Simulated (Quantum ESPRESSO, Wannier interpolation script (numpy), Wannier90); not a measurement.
# FePt: cost and accuracy of the Hall conductivities, part 2 of 2

Cheaper and tighter settings are run for FePt. Which results move, and what do they cost?

Quantum ESPRESSO and Wannier90; PBE, plane waves, spinors with spin–orbit coupling; Wannier interpolation.

So far. Step 7 (The state with spin–orbit coupling, Quantum ESPRESSO): Against the run before, the free energy moves by -217 meV an atom.

## (9) Berry-phase sums

Level of this step: Wannier interpolation of PBE plane-wave DFT on spinors with spin-orbit coupling, PseudoDojo norm-conserving fully relativistic potentials; rigid bands, intrinsic parts; majority spin along the axis (Wannier interpolation script (numpy)).

The same sums are made on Wannier90's model.

Contents of berry.in:

```
seed = w
model = wannier90
reduce_mesh = true
fermi_energy = 20.68950
temperature = 300
threads = 4
electrons = 18
moments = -0.000 0.000 3.030  -0.000 0.000 0.396
meshes = 30 30 24  60 60 48  90 90 72
outer_window = 10.87 65.37
frozen_window = 10.87 23.69
l_leaves_out = 2 5  # p shells of the metals
broadening = 0.2
plane = -0.5 -0.0 -0.5  1 0 0  0 0 1
plane_points = 61
node_window = 0.2
node_mesh = 14
```

Started as:

```console
$ python berry.py berry.in
```

Output:

```text
Wannier interpolation of Berry-phase quantities

 bands 74, functions 36, k-points 100 (5 5 4), neighbours 6
 states in the outer window: 66 to 72; frozen: 20 to 24
 subspace: Omega_I = 24.1570 A^2 [...]; least singular value of the projections 1.56e-01; [...]; share on the trial orbitals 0.9885
 total spread 30.2460 A^2
   n      centre (A)                     spread (A^2)
   1   -0.5901    0.0205   -0.0135     0.8467
   2    0.0356   -0.6157   -0.0098     0.8753
   3   -0.0091    0.0123    0.5661     0.8794
   4    0.0060   -0.0081    0.6001     0.9119
   5    0.5925    0.0113    0.0001     0.8478
   6   -0.6253   -0.0251    0.0024     0.8808
[...]
sums are averaged over 16 operations of the point group (8 with time reversal)
 Fermi level of the model for 18 electrons at 300 K: 20.7467 eV (+57 meV from the typed one)
 model ready after 22 s

 anomalous Hall conductivity at the Fermi level (S/cm)
   mesh            T = 0: yz          zx          xy    |  T: yz          zx          xy       seconds   points summed
   30   30   24          0.0         0.0      -875.1  |         0.0         0.0      -821.4      27.6     21600
   60   60   48          0.0         0.0      -818.9  |         0.0         0.0      -802.3      24.4     19600
   90   90   72          0.0         0.0      -860.2  |         0.0         0.0      -834.0      63.9     55000
 mesh 30 30 24: spin Hall z:xy x:yz y:zx     335.3     901.0     304.6; orbital    1856.7    1197.2    1268.1; Nernst   0.000   0.000  -0.889
 mesh 60 60 48: spin Hall z:xy x:yz y:zx     322.8     962.0     290.1; orbital    1842.3    1212.3    1272.4; Nernst   0.000   0.000  -0.545
 mesh 90 90 72: spin Hall z:xy x:yz y:zx     324.9     940.7     283.9; orbital    1844.9    1218.6    1272.6; Nernst   0.000   0.000  -0.808
 largest part removed by the averaging on the shifted mesh 30 30 24 (noise of model and mesh): ahc 8, shc 48, ohc 17

 at the Fermi level, T = 300 K: states below 18.000, density of states 1.327 /eV a cell
 anomalous Nernst conductivity yz zx xy (A/(m K)):     0.000     0.000    -0.808
 plasma energies xx yy zz (eV):    6.369    6.369    5.556
 spin moment of the model (muB):    0.000    0.000    3.344
 orbital moment about the atoms (muB):   0.0000   0.0000   0.1451
 spin Hall conductivity ((hbar/e) S/cm); rows current, columns field
   x         0.0        0.0        0.0
             0.0        0.0      940.7
             0.0     -283.9        0.0
   y         0.0        0.0     -940.7
             0.0        0.0        0.0
           283.9        0.0        0.0
   z         0.0      324.9        0.0
          -324.9        0.0        0.0
             0.0        0.0        0.0
 orbital (atom-centred) Hall conductivity ((hbar/e) S/cm); rows current, columns field
   x         0.0        0.0        0.0
             0.0        0.0     1218.6
             0.0    -1272.6        0.0
   y         0.0        0.0    -1218.6
             0.0        0.0        0.0
          1272.6        0.0        0.0
   z         0.0     1844.9        0.0
         -1844.9        0.0        0.0
             0.0        0.0        0.0
[...]
curvature map on 61 x 61 points: largest |Omega| x y z (A^2)      246.0        0.9      408.0

 touching points of neighbouring bands within 0.2 eV: 8 found (5 s; the search isn't exhaustive)
    k (fractional)              lower band  E-EF (eV)  Chern number
  -0.1567  -0.4788  -0.0009       17       0.102 line or unresolved
   0.2592   0.2624   0.1136       18       0.200 line or unresolved
  -0.2577  -0.2598  -0.1174       18       0.187 line or unresolved
   0.2598  -0.2573   0.1173       18       0.185 line or unresolved
  -0.2570  -0.2587   0.1187       18       0.181 line or unresolved
   0.2608  -0.2585  -0.1166       18       0.192 line or unresolved
  -0.4262   0.3839   0.0001       16       0.113 line or unresolved
   0.0000   0.0000  -0.2023       19       0.113       +1

 done after 150 s
```

It took 2.5 min on 4 threads of Intel Xeon at 2.70GHz, shared host; peak memory 0.45 GiB; 8.6 min of CPU time.

Counting electrons on the dense mesh moves the Fermi energy by +57 meV from the typed one; the mesh and smearing of the self-consistent run and the miss of the model all enter. All sums of the script use the moved value.

The model follows the run's bands within 1.5 eV of the Fermi energy to 16 meV r.m.s. and 121 meV at worst, inside the 50 and 400 meV that were set as limits.

On the meshes from coarse to fine the Hall conductivity along the spin axis at 300 K reads -821, -802 and -834 S/cm. The last step changes it by about 4 %.

On the meshes from coarse to fine the spin Hall component z:xy at 300 K reads 335, 323 and 325 (hbar/e) S/cm. The last step changes it by under 1 %, so at the Fermi energy the sum has settled for this model.

## (10) SCF on spinors, Quantum ESPRESSO

The chain is run anew with the cutoff, the self-consistent mesh, the Wannier mesh and the top of the frozen window raised together, so their effects aren't told apart.

Starting order: parallel moments, majority spin along (0.00, 0.00, 1.00).

Contents of scf.in:

```
&control
  calculation = 'scf', prefix = 'w', outdir = './tmp', pseudo_dir = './pseudo'
/
&system
  ibrav = 0, nat = 2, ntyp = 2
  ecutwfc = 90
  occupations = 'smearing', smearing = 'fd', degauss = 0.003675
  nbnd = 55
  noncolin = .true., lspinorb = .true.
  starting_magnetization(1) = 0.262, angle1(1) = 0.0000, angle2(1) = 0.0000
/
&electrons
  conv_thr = 1e-09, mixing_beta = 0.4, mixing_mode = 'plain', electron_maxstep = 100
/
CELL_PARAMETERS angstrom
 2.72350000 0.00000000 0.00000000
 0.00000000 2.72350000 0.00000000
 0.00000000 0.00000000 3.72000000
ATOMIC_SPECIES
 Fe 1.0 Fe.upf
 Pt 1.0 Pt.upf
ATOMIC_POSITIONS crystal
 Fe 0.00000000 0.00000000 0.00000000
 Pt 0.50000000 0.50000000 0.50000000
K_POINTS automatic
 10 10 7 0 0 0
```

Started as:

```console
$ OMP_NUM_THREADS=1 mpirun -n 4 pw.x -nk 4 -in scf.in > scf.out
```

Output:

```text
[excerpt: banner, timings and solver notes left out]
[banner, memory and clock lines left out]
     bravais-lattice index     =            0
     lattice parameter (alat)  =       5.1467  a.u.
     unit-cell volume          =     186.2063 (a.u.)^3
     number of atoms/cell      =            2
     number of atomic types    =            2
     number of electrons       =        34.00
[...]
xc contribution           =     -83.31381057 Ry
     ewald contribution        =    -368.97601571 Ry
     total magnetization       =    -0.00     0.00     3.34 Bohr mag/cell
     absolute magnetization    =     3.52 Bohr mag/cell
     convergence has been achieved in  13 iterations
     XML data file, charge density, pseudopotentials, collected wavefunctions
                                        0.00s GPU  (     985 calls)
                                        0.00s GPU  (     985 calls)
[key lines of the parts left out:]
!    total energy              =    -512.31240555 Ry
the Fermi energy is    20.7889 ev
```

The job ended after 2.5 min (4 MPI ranks; 9.9 min of CPU time).

Read from the output:

```
Fermi energy           : 20.79 eV
magnetization          : 0, 0, 3.34 μB
absolute magnetization : 3.52 μB
```

The run ends ferromagnetic, in the typed pattern.

Against the run before, the free energy moves by -18 meV an atom.

## (11) Wannier90

Wannier90 is run for this member, with up to 200 localisation steps.

Contents of w.win:

```
num_wann = 36
num_bands = 74
exclude_bands = 1-16
dis_win_max = 65.69
dis_froz_max = 24.79
dis_num_iter = 200
dis_conv_tol = 1e-7
dis_mix_ratio = 0.8
num_iter = 200
conv_tol = 1e-6
conv_window = 4
num_print_cycles = 50
guiding_centres = true
spinors = true
spn_formatted = true
write_u_matrices = true
begin projections
f=0.000000,0.000000,0.000000:s;p;d
f=0.500000,0.500000,0.500000:s;p;d
end projections
begin unit_cell_cart
ang
 2.72350000 0.00000000 0.00000000
 0.00000000 2.72350000 0.00000000
 0.00000000 0.00000000 3.72000000
end unit_cell_cart
begin atoms_frac
Fe 0.00000000 0.00000000 0.00000000
Pt 0.50000000 0.50000000 0.50000000
end atoms_frac
mp_grid = 6 6 5
begin kpoints
 0.0000000000 0.0000000000 0.0000000000
 0.0000000000 0.0000000000 0.2000000000
 0.0000000000 0.0000000000 0.4000000000
 ... (the rest of the uniform mesh)
end kpoints
```

Started as:

```console
$ OMP_NUM_THREADS=1 mpirun -n 4 wannier90.x w > wannier90.out
```

Output:

```text
[excerpt: banners, tables of k-points and intermediate centres left out]
                                    SYSTEM
                                    ------
                              Lattice Vectors (Ang)
                    a_1     2.723500   0.000000   0.000000
                    a_2     0.000000   2.723500   0.000000
                    a_3     0.000000   0.000000   3.720000
                   Unit Cell Volume:      27.59292  (Ang^3)
                        Reciprocal-Space Vectors (Ang^-1)
                    b_1     2.307026   0.000000   0.000000
[...]
 All done: wannier90 exiting
```

Read from the output:

- gauge-invariant spread: 24.72 Å²
- diagonal spread: 0.009453 Å²
- off-diagonal spread: 6.680 Å²
- total spread: 31.41 Å²

Interpolated by postw90 (geninterp) along a path through the zone, the model misses the run's bands near the Fermi energy by 5.4 meV r.m.s. (41 meV at most).

## (12) Interpolation on dense meshes

The same sums are made on Wannier90's model.

Contents of berry.in:

```
seed = w
model = wannier90
reduce_mesh = true
fermi_energy = 20.78890
temperature = 300
threads = 4
electrons = 18
moments = 0.000 0.000 3.019  0.000 0.000 0.388
meshes = 30 30 25  60 60 50  90 90 75
outer_window = 10.87 65.69
frozen_window = 10.87 24.79
l_leaves_out = 2 5  # p shells of the metals
broadening = 0.2
plane = -0.5 -0.0 -0.5  1 0 0  0 0 1
plane_points = 61
node_window = 0.2
node_mesh = 14
```

Started as:

```console
$ python berry.py berry.in
```

Output:

```text
Wannier interpolation of Berry-phase quantities

 bands 74, functions 36, k-points 180 (6 6 5), neighbours 6
 states in the outer window: 67 to 73; frozen: 20 to 24
 subspace: Omega_I = 24.7233 A^2 [...]; least singular value of the projections 1.56e-01; [...]; share on the trial orbitals 0.9879
 total spread 31.4131 A^2
   n      centre (A)                     spread (A^2)
   1   -0.5941    0.1291    0.0872     0.8829
   2    0.6088   -0.1170   -0.1527     0.9230
   3   -0.0331    0.0438   -0.5907     0.9440
   4    0.0785   -0.0498    0.6397     0.9997
   5    0.6088    0.1100    0.0520     0.8789
   6   -0.6368   -0.0956   -0.0630     0.9032
[...]
sums are averaged over 16 operations of the point group (8 with time reversal)
 Fermi level of the model for 18 electrons at 300 K: 20.7596 eV (-29 meV from the typed one)
 model ready after 23 s

 anomalous Hall conductivity at the Fermi level (S/cm)
   mesh            T = 0: yz          zx          xy    |  T: yz          zx          xy       seconds   points summed
   30   30   25          0.0         0.0      -906.2  |         0.0         0.0      -833.9      27.5     22500
   60   60   50          0.0         0.0      -827.5  |         0.0         0.0      -835.8      32.1     22680
   90   90   75          0.0         0.0      -805.7  |         0.0         0.0      -832.7      74.9     51840
 mesh 30 30 25: spin Hall z:xy x:yz y:zx     333.4     910.5     275.6; orbital    1821.5    1213.2    1263.8; Nernst   0.000   0.000  -0.567
 mesh 60 60 50: spin Hall z:xy x:yz y:zx     330.8     923.8     274.9; orbital    1816.2    1199.1    1268.6; Nernst   0.000   0.000  -0.286
 mesh 90 90 75: spin Hall z:xy x:yz y:zx     330.8     942.4     283.7; orbital    1819.3    1207.9    1269.8; Nernst   0.000   0.000  -0.670
 largest part removed by the averaging on the shifted mesh 30 30 25 (noise of model and mesh): ahc 21, shc 162, ohc 17

 at the Fermi level, T = 300 K: states below 18.000, density of states 1.333 /eV a cell
 anomalous Nernst conductivity yz zx xy (A/(m K)):     0.000     0.000    -0.670
 plasma energies xx yy zz (eV):    6.311    6.311    5.518
 spin moment of the model (muB):    0.000    0.000    3.332
 orbital moment about the atoms (muB):   0.0000   0.0000   0.1436
 spin Hall conductivity ((hbar/e) S/cm); rows current, columns field
   x         0.0        0.0        0.0
             0.0        0.0      942.4
             0.0     -283.7        0.0
   y         0.0        0.0     -942.4
             0.0        0.0        0.0
           283.7        0.0        0.0
   z         0.0      330.8        0.0
          -330.8        0.0        0.0
             0.0        0.0        0.0
 orbital (atom-centred) Hall conductivity ((hbar/e) S/cm); rows current, columns field
   x         0.0        0.0        0.0
             0.0        0.0     1207.9
             0.0    -1269.8        0.0
   y         0.0        0.0    -1207.9
             0.0        0.0        0.0
          1269.8        0.0        0.0
   z         0.0     1819.3        0.0
         -1819.3        0.0        0.0
             0.0        0.0        0.0
[...]
curvature map on 61 x 61 points: largest |Omega| x y z (A^2)      230.5        1.5      378.1

 touching points of neighbouring bands within 0.2 eV: 1 found (6 s; the search isn't exhaustive)
    k (fractional)              lower band  E-EF (eV)  Chern number
   0.0000   0.0000  -0.2035       19       0.085       +1

 done after 175 s
```

Run time: 2.9 min. Hardware: 4 threads; peak memory 0.72 GiB.

Counting electrons on the dense mesh moves the Fermi energy by -29 meV from the typed one; the mesh and smearing of the self-consistent run and the miss of the model all enter. All sums of the script use the moved value.

The model follows the run's bands within 1.5 eV of the Fermi energy to 5.4 meV r.m.s. and 41 meV at worst, inside the 50 and 400 meV that were set as limits.

On the meshes from coarse to fine the Hall conductivity along the spin axis at 300 K reads -834, -836 and -833 S/cm. The last step changes it by under 1 %, so at the Fermi energy the sum has settled for this model.

On the meshes from coarse to fine the spin Hall component z:xy at 300 K reads 333, 331 and 331 (hbar/e) S/cm. The last step changes it by under 1 %, so at the Fermi energy the sum has settled for this model.

## (13) The runs together

```csv
run,Hall conductivity along the spin axis (S/cm),spin Hall conductivity ((hbar/e) S/cm),"miss along the path near the Fermi energy, r.m.s. (eV)"
"925.2 eV, SCF 6×6×5, Wannier 4×4×3",-785,313,0.0279
"1047.6 eV, SCF 8×8×6, Wannier 5×5×4",-834,325,0.0159
"1224.5 eV, SCF 10×10×7, Wannier 6×6×5",-833,331,0.0054
```

The runs together. Anomalous Hall conductivity against shift of the Fermi energy, zero at the neutral filling:

```csv
shift of the Fermi energy (eV),"925.2 eV, SCF 6×6×5, Wannier 4×4×3 (S/cm)","1047.6 eV, SCF 8×8×6, Wannier 5×5×4 (S/cm)","1224.5 eV, SCF 10×10×7, Wannier 6×6×5 (S/cm)"
-1.50,-1415,-1284,-1333
-1.40,-1443,-1418,-1395
-1.30,-1339,-1582,-1563
-1.20,-1346,-1450,-1463
-1.10,-1781,-1330,-1379
-1.00,-1993,-1589,-1667
-0.90,-1876,-1533,-1691
-0.80,-2060,-2060,-2089
-0.65,-2093,-2091,-2076
-0.55,-1600,-2032,-1974
-0.45,-1289,-1439,-1438
-0.35,-1134,-1168,-1239
-0.25,-986,-1056,-1113
-0.15,-893,-967,-1011
-0.05,-825,-883,-890
0.00,-785,-834,-833
0.05,-738,-777,-801
0.15,-690,-710,-748
0.25,-651,-600,-656
0.35,-573,-469,-544
0.45,-227,-88.8,-104
0.55,120,340,252
0.65,-118,-14.8,-33.6
0.80,-44.3,-39.3,-79.5
0.90,-278,-192,-345
1.00,109,244,199
1.10,940,791,875
1.20,1302,1072,1153
1.30,1093,1084,1155
1.40,952,989,1096
1.50,665,843,863
```

## (14) What came out

| Quantity | Value |
| --- | --- |
| Hall conductivity along the spin axis, 925.2 eV, SCF 6×6×5, Wannier 4×4×3 | -785 S/cm |
| Hall conductivity along the spin axis, 1047.6 eV, SCF 8×8×6, Wannier 5×5×4 | -834 S/cm |
| Hall conductivity along the spin axis, 1224.5 eV, SCF 10×10×7, Wannier 6×6×5 | -833 S/cm |

In words: From the first to the last of the runs compared the Hall conductivity along the spin axis goes from -785 to -833 S/cm; the last two runs differ by about 1, less than the last mesh step of their own sums (32), so at the Fermi energy no effect of these settings is shown. In doubt for 925.2 eV, SCF 6×6×5, Wannier 4×4×3: the spin Hall value (on the coarsest mesh the averaging over the point group removed a part that isn't small against it). The spin Hall value goes 313? → 325 → 331 (? marks a value in doubt). The net moment goes 3.37 → 3.36 → 3.34 μB, and the miss along the path 28 → 16 → 5.4 meV. Only the intrinsic part is computed; wherever there are carriers, scattering adds side-jump and skew parts of either sign. The typed magnetic state was kept.

Computed beside measured (sizes):

```csv
run,computed (S/cm),measured,ratio
"925.2 eV, SCF 6×6×5, Wannier 4×4×3",785,1267,0.62
"1047.6 eV, SCF 8×8×6, Wannier 5×5×4",834,1267,0.66
"1224.5 eV, SCF 10×10×7, Wannier 6×6×5",833,1267,0.66
```

**Verdict.** The last run gives 0.66 of the measured value, the right size but not more. The cited paper computes 818 S/cm itself, close to the value here, so the miss is not peculiar to this run. The measured part still holds the side jump, and samples differ; the intrinsic part is sensitive to where the functional puts states near the Fermi energy.

[Logs and program files are shortened in this print: banners, set-up blocks, solver, clock and traceback lines can be left out without a mark of their own.]

[Logs are printed without paths, hosts, clocks, repeated set-up lines and the standing remarks that a program may print on its own settings, such as how far it seeks lower states.]

[Hosts, paths, dates, database ids (printed as entryN), source tags and the programs' standing remarks are cut or masked in the printed files.]

[Where a cell is said to come from a database of computed structures, the database is the Materials Project.]

[Lattice constants of own cells that a recipe calls measured were typed without a cited source.]

[This study's Quantum ESPRESSO runs used version 7.5.]
